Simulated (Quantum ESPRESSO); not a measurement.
# H (I4/mmm): potentials for phonons, part 2 of 3

Wanted: the same phonon run on H (I4/mmm) at several levels.

Quantum ESPRESSO 7.5; DFT LDA, scalar-relativistic, plane waves, PseudoDojo norm-conserving pseudopotentials.

So far. Step 2 (A probe with smearing): A gap of 8.3 eV opens on this mesh, so the crystal is taken as an insulator; the start stands at 0.83 GPa. Step 4 (Self-consistent run for the response): The cell stands at -0.03 GPa, close enough for phonons.

## (5) Zone-centre response

At q = 0 one unit cell holds all displacements; symmetry groups them into irreducible representations that are solved one by one. The response to a field gives ε∞ and the Born charges, which polar modes need.

ph.in reads:

```
phonons
&inputph
   prefix = 'x'
   outdir = './tmp'
   fildyn = 'g.dyn'
   tr2_ph = 1.0d-18
   epsil = .true.
/
0.000000000000 0.000000000000 0.000000000000
```

Launch:

```bash
$ OMP_NUM_THREADS=1 mpirun -n 4 ph.x -nk 4 -in ph.in > ph.out
```

Log:

```text
[banners, grids, parts of the stress and lines that vanish by symmetry left out]
[banner, memory and clock lines left out]
Program PHONON v.7.5

     ./tmp/x.save/

     IMPORTANT: XC functional enforced from input :
     Exchange-correlation= PW
                           (   1   4   0   0   0   0   0)
     Any further DFT definition will be discarded
     Please, verify this is what you really want

     G-vector sticks info

     Reading collected, re-writing distributed wavefunctions in ./tmp/

     Number and degeneracy of irreps per q-point
       N         xq(1)         xq(2)         xq(3)   N irreps
       1   0.000000000   0.000000000   0.000000000       4
        1   2   1   2

     Calculation of q =    0.0000000   0.0000000   0.0000000

     phonons

     bravais-lattice index     =            0
     lattice parameter (alat)  =       5.2345  a.u.
     unit-cell volume          =     102.8998 (a.u.)^3
     number of atoms/cell      =            2
     number of atomic types    =            1
     kinetic-energy cut-off    =      74.0000  Ry
     charge density cut-off    =     296.0000  Ry
     convergence threshold     =      1.0E-18
     beta                      =       0.7000
     number of iterations used =            4
     Exchange-correlation= PW
                           (   1   4   0   0   0   0   0)

     celldm(1)=    5.23451  celldm(2)=    0.00000  celldm(3)=    0.00000
     celldm(4)=    0.00000  celldm(5)=    0.00000  celldm(6)=    0.00000

     crystal axes: (cart. coord. in units of alat)
               a(1) = ( -0.5075  0.5075  0.6963 )
               a(2) = (  0.5075 -0.5075  0.6963 )
               a(3) = (  0.5075  0.5075 -0.6963 )

     reciprocal axes: (cart. coord. in units 2 pi/alat)
               b(1) = ( -0.0000  0.9851  0.7181 )
               b(2) = (  0.9851 -0.0000  0.7181 )
               b(3) = (  0.9851  0.9851  0.0000 )

     Atoms inside the unit cell:

     Cartesian axes

     site n.  atom      mass           positions (alat units)
        1  H       1.0080   tau(    1) = (    0.00000    0.00000    1.25355  )
        2  H       1.0080   tau(    2) = (   -0.00000   -0.00000    0.13900  )

     Computing dynamical matrix for
                    q = (   0.0000000   0.0000000   0.0000000 )

     17 Sym.Ops. (with q -> -q+G )

     G cutoff =  205.4392  (   8871 G-vectors)     FFT grid: ( 30, 30, 30)
     number of k points=   163

     PseudoPot. # 1 for H  read from file:
     ./pseudo/H.upf
     Pseudo is Norm-conserving, Zval =  1.0
     Using radial grid of 1180 points,  3 beta functions with:
                l(1) =   0
                l(2) =   0
                l(3) =   1

     Mode symmetry, D_4h(4/mmm) point group:

     Electric field:
     Dielectric constant
     Born effective charges as d Force / d E

     Atomic displacements:
     There are    4 irreducible representations

     Representation     1      1 modes -  To be done

     Representation     2      2 modes -  To be done

     Representation     3      1 modes -  To be done

     Representation     4      2 modes -  To be done

     Alpha used in Ewald sum =   2.8000

     Electric Fields Calculation

      iter #   1   av.it.:   4.9
      thresh= 1.000E-02 alpha_mix =  0.700 |ddv_scf|^2 =  3.296E-08

      iter #   2   av.it.:   7.8
      thresh= 1.816E-05 alpha_mix =  0.700 |ddv_scf|^2 =  4.400E-10

      iter #   3   av.it.:   7.5
      thresh= 2.098E-06 alpha_mix =  0.700 |ddv_scf|^2 =  3.668E-11

      iter #   4   av.it.:   7.4
      thresh= 6.056E-07 alpha_mix =  0.700 |ddv_scf|^2 =  1.760E-13

      iter #   5   av.it.:   7.8
      thresh= 4.195E-08 alpha_mix =  0.700 |ddv_scf|^2 =  9.661E-18

      iter #   6   av.it.:   7.1
      thresh= 3.108E-10 alpha_mix =  0.700 |ddv_scf|^2 =  8.817E-19

     End of electric fields calculation

          Dielectric constant in cartesian axis

          (       1.877751004       0.000000000       0.000000000 )
          (       0.000000000       1.877751004       0.000000000 )
          (       0.000000000       0.000000000       2.288678168 )

          Effective charges (d Force / dE) in cartesian axis without acoustic sum rule applied (asr)

           atom    1  H     Mean Z*:        0.00002
      Ex  (        0.00002        0.00000        0.00000 )
      Ey  (       -0.00000        0.00002       -0.00000 )
      Ez  (        0.00000       -0.00000        0.00001 )
           atom    2  H     Mean Z*:        0.00002
      Ex  (        0.00002       -0.00000       -0.00000 )
      Ey  (       -0.00000        0.00002       -0.00000 )
      Ez  (        0.00000        0.00000        0.00001 )

          Effective charges Sum: Mean:        0.00003
              0.00003       -0.00000        0.00000
             -0.00000        0.00003       -0.00000
              0.00000       -0.00000        0.00003

          Effective charges (d Force / dE) in cartesian axis with asr applied:
           atom    1  H     Mean Z*:        0.00000
      E*x (        0.00000        0.00000        0.00000 )
      E*y (        0.00000       -0.00000        0.00000 )
      E*z (        0.00000       -0.00000        0.00000 )
           atom    2  H     Mean Z*:       -0.00000
      E*x (       -0.00000       -0.00000       -0.00000 )
      E*y (       -0.00000        0.00000       -0.00000 )
      E*z (       -0.00000        0.00000       -0.00000 )

     Representation #   1 mode #   1

     Self-consistent Calculation

      iter #   1   av.it.:   4.9
      thresh= 1.000E-02 alpha_mix =  0.700 |ddv_scf|^2 =  3.441E-07

      iter #   2   av.it.:   7.2
      thresh= 5.866E-05 alpha_mix =  0.700 |ddv_scf|^2 =  3.445E-09

      iter #   3   av.it.:   7.3
      thresh= 5.870E-06 alpha_mix =  0.700 |ddv_scf|^2 =  7.956E-11

      iter #   4   av.it.:   6.3
      thresh= 8.919E-07 alpha_mix =  0.700 |ddv_scf|^2 =  4.512E-14

      iter #   5   av.it.:   7.2
      thresh= 2.124E-08 alpha_mix =  0.700 |ddv_scf|^2 =  5.356E-16

      iter #   6   av.it.:   7.0
      thresh= 2.314E-09 alpha_mix =  0.700 |ddv_scf|^2 =  1.196E-19

     End of self-consistent calculation

     Convergence has been achieved

     Representation #   2 modes #   2   3

     Self-consistent Calculation

      iter #   1   av.it.:   3.3
      thresh= 1.000E-02 alpha_mix =  0.700 |ddv_scf|^2 =  5.580E-10

      iter #   2   av.it.:   6.9
      thresh= 2.362E-06 alpha_mix =  0.700 |ddv_scf|^2 =  5.493E-11

[...]
End of self-consistent calculation

     Convergence has been achieved

     Representation #   3 mode #   4

     Self-consistent Calculation

[...]
iter #   6   av.it.:   6.6
      thresh= 3.874E-10 alpha_mix =  0.700 |ddv_scf|^2 =  1.177E-20

     End of self-consistent calculation

     Convergence has been achieved

     Representation #   4 modes #   5   6

     Self-consistent Calculation

      iter #   1   av.it.:   4.0
      thresh= 1.000E-02 alpha_mix =  0.700 |ddv_scf|^2 =  1.979E-08

      iter #   2   av.it.:   7.1
      thresh= 1.407E-05 alpha_mix =  0.700 |ddv_scf|^2 =  9.505E-10

      iter #   3   av.it.:   7.4
      thresh= 3.083E-06 alpha_mix =  0.700 |ddv_scf|^2 =  8.126E-13

      iter #   4   av.it.:   6.5
      thresh= 9.014E-08 alpha_mix =  0.700 |ddv_scf|^2 =  6.316E-16

      iter #   5   av.it.:   6.5
      thresh= 2.513E-09 alpha_mix =  0.700 |ddv_scf|^2 =  2.749E-17

      iter #   6   av.it.:   6.5
      thresh= 5.243E-10 alpha_mix =  0.700 |ddv_scf|^2 =  2.194E-21

     End of self-consistent calculation

     Convergence has been achieved

     Number of q in the star =    1
     List of q in the star:
          1   0.000000000   0.000000000   0.000000000

          Dielectric constant in cartesian axis

          (       1.877751004       0.000000000       0.000000000 )
          (       0.000000000       1.877751004       0.000000000 )
          (       0.000000000       0.000000000       2.288678168 )

          Effective charges (d Force / dE) in cartesian axis without acoustic sum rule applied (asr)

           atom    1  H     Mean Z*:        0.00002
      Ex  (        0.00002        0.00000        0.00000 )
      Ey  (       -0.00000        0.00002       -0.00000 )
      Ez  (        0.00000       -0.00000        0.00001 )
           atom    2  H     Mean Z*:        0.00002
      Ex  (        0.00002       -0.00000       -0.00000 )
      Ey  (       -0.00000        0.00002       -0.00000 )
      Ez  (        0.00000        0.00000        0.00001 )

          Effective charges Sum: Mean:        0.00003
              0.00003       -0.00000        0.00000
             -0.00000        0.00003       -0.00000
              0.00000       -0.00000        0.00003

          Effective charges (d Force / dE) in cartesian axis with asr applied:
           atom    1  H     Mean Z*:        0.00000
      E*x (        0.00000        0.00000        0.00000 )
      E*y (        0.00000       -0.00000        0.00000 )
      E*z (        0.00000       -0.00000        0.00000 )
           atom    2  H     Mean Z*:       -0.00000
      E*x (       -0.00000       -0.00000       -0.00000 )
      E*y (       -0.00000        0.00000       -0.00000 )
      E*z (       -0.00000        0.00000       -0.00000 )

     Diagonalizing the dynamical matrix

     q = (    0.000000000   0.000000000   0.000000000 )

 **************************************************************************
     freq (    1) =      -0.022659 [THz] =      -0.755837 [cm-1]
     freq (    2) =      -0.022659 [THz] =      -0.755837 [cm-1]
     freq (    3) =       0.019240 [THz] =       0.641786 [cm-1]
     freq (    4) =       6.448842 [THz] =     215.110229 [cm-1]
     freq (    5) =       6.448842 [THz] =     215.110229 [cm-1]
     freq (    6) =     122.070774 [THz] =    4071.842743 [cm-1]
 **************************************************************************

     Mode symmetry, D_4h(4/mmm) point group:

     freq (   1-   2) =         -0.8  [cm-1]   --> E_u  X_5' M_5'  I
     freq (   3-   3) =          0.6  [cm-1]   --> A_2u X_4' M_4'  I
     freq (   4-   5) =        215.1  [cm-1]   --> E_g  X_5  M_5   R
     freq (   6-   6) =       4071.8  [cm-1]   --> A_1g X_1  M_1   R
```

Run time: 10 s. Hardware: 4 MPI ranks of Arm Neoverse V2, shared host.

Read from the output:

```
miss of the charge sum rule                                       : 4.00e-5 e
largest acoustic frequency at the zone centre before the sum rule : -0.76 cm⁻¹
highest optical zone-centre mode (no LO-TO term)                  : 4072 cm⁻¹
lowest optical zone-centre mode                                   : 215.1 cm⁻¹
mean high-frequency dielectric constant                           : 2.015
```

The Born charge (rows field, columns displacement), before the sum rule vanishes on all sites.

High-frequency dielectric tensor:

```
1.88 0.00 0.00
0.00 1.88 0.00
0.00 0.00 2.29
```

The acoustic modes at Γ come out as far as 0.8 cm⁻¹ from zero, where they should vanish, a small numerical error; the Born charges miss their sum rule by 4.0e-5 e, which is good.

## (6) Zone-centre analysis

A rigid shift of the crystal must cost nothing, but grids and finite bases break this; the acoustic sum rule is imposed before the matrix is diagonalised again.

dynmat.in reads:

```
&input
   fildyn = 'g.dyn'
   asr = 'crystal'
   fileig = 'dynmat.eig'
   lperm = .true.
/
```

Launch:

```bash
$ dynmat.x -in dynmat.in > dynmat.out
```

Log:

```text
[banner, memory and clock lines left out]
Program DYNMAT v.7.5

     Reading Dynamical Matrix from file g.dyn
     ...Force constants read
     ...epsilon and Z* read
     Acoustic Sum Rule: || Z*(ASR) - Z*(orig)|| =    3.883118E-05
     Acoustic Sum Rule: ||dyn(ASR) - dyn(orig)||=    6.403124E-08
     A direction for q was not specified:TO-LO splitting will be absent

     Polarizability (A^3 units)
     multiply by 0.747249 for Clausius-Mossotti correction
         1.065074    0.000000    0.000000
         0.000000    1.065074    0.000000
         0.000000    0.000000    1.563697

     IR activities are in (D/A)^2/amu units

# mode   [cm-1]    [THz]      IR
    1     -0.00   -0.0000    0.0000
    2      0.00    0.0000    0.0000
    3      0.00    0.0000    0.0000
    4    215.11    6.4488    0.0000
    5    215.11    6.4488    0.0000
    6   4071.84  122.0708    0.0000

Electronic dielectric permittivity tensor (relative, adimensional)
         1.877751    0.000000    0.000000
         0.000000    1.877751    0.000000
         0.000000    0.000000    2.288678

 ... with zone-center polar mode contributions
         1.877751   -0.000000   -0.000000
        -0.000000    1.877751    0.000000
        -0.000000    0.000000    2.288678
```

Run time: 0.48 s. Hardware: 1 thread.

Unit eigenvectors of the mass-weighted matrix after the sum rule; no LO-TO term. Modes at Γ:

| mode | frequency (cm⁻¹) | symmetry |
| --- | --- | --- |
| 1 | 0.0 | acoustic |
| 2 | 0.0 | acoustic |
| 3 | 0.0 | acoustic |
| 4 | 215.1 | Eg |
| 5 | 215.1 | Eg |
| 6 | 4071.8 | A1g |

Displacements in mode 4 (215.1 cm⁻¹), the largest set to 1:
```
H1   0.00  1.00  0.00
H2   0.00 -1.00  0.00
```

Displacements in mode 6 (4071.8 cm⁻¹), the largest set to 1:
```
H1   0.00  0.00  1.00
H2   0.00  0.00 -1.00
```

The rule moves no optical mode by more than 0.1 cm⁻¹.

## (7) Relaxation, LDA, JTH PAW

Each level has its own equilibrium cell, and frequencies belong to that cell.

The potential files change with the level, under the same file names as before.

This step: DFT LDA, scalar-relativistic, plane waves, JTH PAW pseudopotentials (Quantum ESPRESSO 7.5).

relax.in reads:

```
&control
   calculation = 'vc-relax'
   prefix = 'x'
   outdir = './tmp'
   pseudo_dir = './pseudo'
   tprnfor = .true.
   tstress = .true.
   forc_conv_thr = 2.0d-05
   etot_conv_thr = 1.0d-07
   nstep = 40
/
&system
   ibrav = 0
   nat = 2
   ntyp = 1
   ecutwfc = 40.0
   ecutrho = 200.0
   occupations = 'fixed'
   nbnd = 3
/
&electrons
   conv_thr = 1.0d-11
   mixing_beta = 0.7
   electron_maxstep = 100
/
&ions
/
&cell
   press_conv_thr = 0.2
/
ATOMIC_SPECIES
 H       1.0080  H.upf
CELL_PARAMETERS angstrom
    -1.405886566    1.405886566    1.928668408
     1.405886566   -1.405886566    1.928668408
     1.405886566    1.405886566   -1.928668408
ATOMIC_POSITIONS crystal
 H      0.900180838   0.900180838   0.000000000
 H      0.099819162   0.099819162   0.000000000
K_POINTS automatic
 12 12 12 0 0 0
```

Launch:

```bash
$ OMP_NUM_THREADS=1 mpirun -n 4 pw.x -nk 4 -in relax.in > relax.out
```

Log:

```text
[banners, grids, parts of the stress and lines that vanish by symmetry left out]
[banner, memory and clock lines left out]
Program PWSCF v.7.5

[...]
kinetic-energy cutoff     =      40.0000  Ry
     charge density cutoff     =     200.0000  Ry
     scf convergence threshold =      1.0E-11
[...]
energy convergence thresh.=      1.0E-07
     force convergence thresh. =      2.0E-05
     press convergence thresh. =      2.0E-01
     Exchange-correlation= SLA PW NOGX NOGC
                           (   1   4   0   0   0   0   0)
[...]
16 Sym. Ops., with inversion, found
[...]
number of k points=   163
[...]
End of self-consistent calculation
[...]
highest occupied, lowest unoccupied level (ev):    -6.1049    1.0708
!    total energy              =      -2.28292558 Ry
[...]
convergence has been achieved in   6 iterations
[...]
charge density cutoff     =     200.0000  Ry
     scf convergence threshold =      1.0E-13
[...]
press convergence thresh. =      2.0E-01
     Exchange-correlation= SLA PW NOGX NOGC
                           (   1   4   0   0   0   0   0)
[...]
16 Sym. Ops., with inversion, found
[...]
number of k points=   163
[...]
c_bands:  1 eigenvalues not converged
[...]
End of self-consistent calculation
[...]
highest occupied, lowest unoccupied level (ev):    -5.8562    1.1672
!    total energy              =      -2.28286692 Ry
[...]
convergence has been achieved in   7 iterations
[...]
atom    1 type  1   force =     0.00000000    0.00000000   -0.00012343
     atom    2 type  1   force =    -0.00000000   -0.00000000    0.00012343
     Total force =     0.000175     Total SCF correction =     0.000000
[...]
total   stress  (Ry/bohr**3)                   (kbar)     P=       -0.74
[...]
XML data file, charge density, pseudopotentials, collected wavefunctions
```

Wall time 5.5 s (4 MPI ranks).

Relaxation path:

| step | energy less that of the first step (eV) | largest force (eV/Å) | pressure (GPa) | volume (Å³) |
| --- | --- | --- | --- | --- |
| 1 | 0.0000 | 0.0493 | -0.25 | 15.25 |
| 2 | -0.0001 | 0.0145 | -0.41 | 15.23 |
| 3 | -0.0002 | 0.0208 | -0.41 | 15.18 |
| 4 | -0.0004 | 0.0228 | -0.37 | 15.10 |
| 5 | -0.0006 | 0.0196 | -0.31 | 14.99 |
| 6 | -0.0008 | 0.0130 | -0.20 | 14.81 |
| 7 | -0.0010 | 0.0020 | -0.03 | 14.56 |
| 8 | -0.0010 | 0.0002 | 0.00 | 14.51 |
| 9 | -0.0010 | 0.0003 | 0.00 | 14.51 |
| 10 | 0.0008 | 0.0032 | -0.07 | 14.51 |

| conventional cell, symmetrised | before | after | change |
| --- | --- | --- | --- |
| a (Å) | 2.812 | 2.761 | -1.8 % |
| b (Å) | 2.812 | 2.761 | -1.8 % |
| c (Å) | 3.857 | 3.807 | -1.3 % |
| volume (Å³/atom) | 7.62 | 7.26 | -4.8 % |

Final coordinates:

```
CELL_PARAMETERS angstrom
-1.38064 1.38064 1.90330
1.38064 -1.38064 1.90330
1.38064 1.38064 -1.90330
ATOMIC_POSITIONS crystal
H 0.89867 0.89867 0.00000
H 0.10133 0.10133 0.00000
```

Numbers from this step:

```yaml
volume_per_atom: 7.256 Å³
pressure: -0.07467 GPa
gap_on_the_k_mesh: 7.023 eV
```

The volume changes by -4.8 % from the cell with which this run began.

## (8) Ground state, LDA, JTH PAW

scf.in reads:

```
&control
   calculation = 'scf'
   prefix = 'x'
   outdir = './tmp'
   pseudo_dir = './pseudo'
   tprnfor = .true.
   tstress = .true.
/
&system
   ibrav = 0
   nat = 2
   ntyp = 1
   ecutwfc = 40.0
   ecutrho = 200.0
   occupations = 'fixed'
   nbnd = 3
/
&electrons
   conv_thr = 1.0d-12
   mixing_beta = 0.7
   electron_maxstep = 100
/
ATOMIC_SPECIES
 H       1.0080  H.upf
CELL_PARAMETERS angstrom
    -1.380636816    1.380636816    1.903298681
     1.380636816   -1.380636816    1.903298681
     1.380636816    1.380636816   -1.903298681
ATOMIC_POSITIONS crystal
 H      0.898668485   0.898668485   0.000000000
 H      0.101331515   0.101331515   0.000000000
K_POINTS automatic
 12 12 12 0 0 0
```

Launch:

```bash
$ OMP_NUM_THREADS=1 mpirun -n 4 pw.x -nk 4 -in scf.in > scf.out
```

Log:

```text
[banners, grids, parts of the stress and lines that vanish by symmetry left out]
[banner, memory and clock lines left out]
Program PWSCF v.7.5

[...]
kinetic-energy cutoff     =      40.0000  Ry
     charge density cutoff     =     200.0000  Ry
     scf convergence threshold =      1.0E-12
[...]
Exchange-correlation= SLA PW NOGX NOGC
                           (   1   4   0   0   0   0   0)
[...]
16 Sym. Ops., with inversion, found
[...]
number of k points=   163
[...]
End of self-consistent calculation
[...]
highest occupied, lowest unoccupied level (ev):    -5.8562    1.1672
!    total energy              =      -2.28286692 Ry
[...]
convergence has been achieved in   7 iterations
[...]
atom    1 type  1   force =     0.00000000    0.00000000   -0.00012351
     atom    2 type  1   force =    -0.00000000   -0.00000000    0.00012351
     Total force =     0.000175     Total SCF correction =     0.000000
[...]
total   stress  (Ry/bohr**3)                   (kbar)     P=       -0.74
[...]
XML data file, charge density, pseudopotentials, collected wavefunctions
```

It took 1.4 s on 4 MPI ranks.

[end of part 2 of 3]

[Host names and launcher messages were left out of these logs when they were recorded.]

[Logs are printed without paths, hosts, clocks, repeated set-up lines and the standing remarks that a program may print on its own settings, such as how far it seeks lower states.]

[Hosts, paths, dates, database ids (printed as entryN), source tags and the programs' standing remarks are cut or masked in the printed files.]
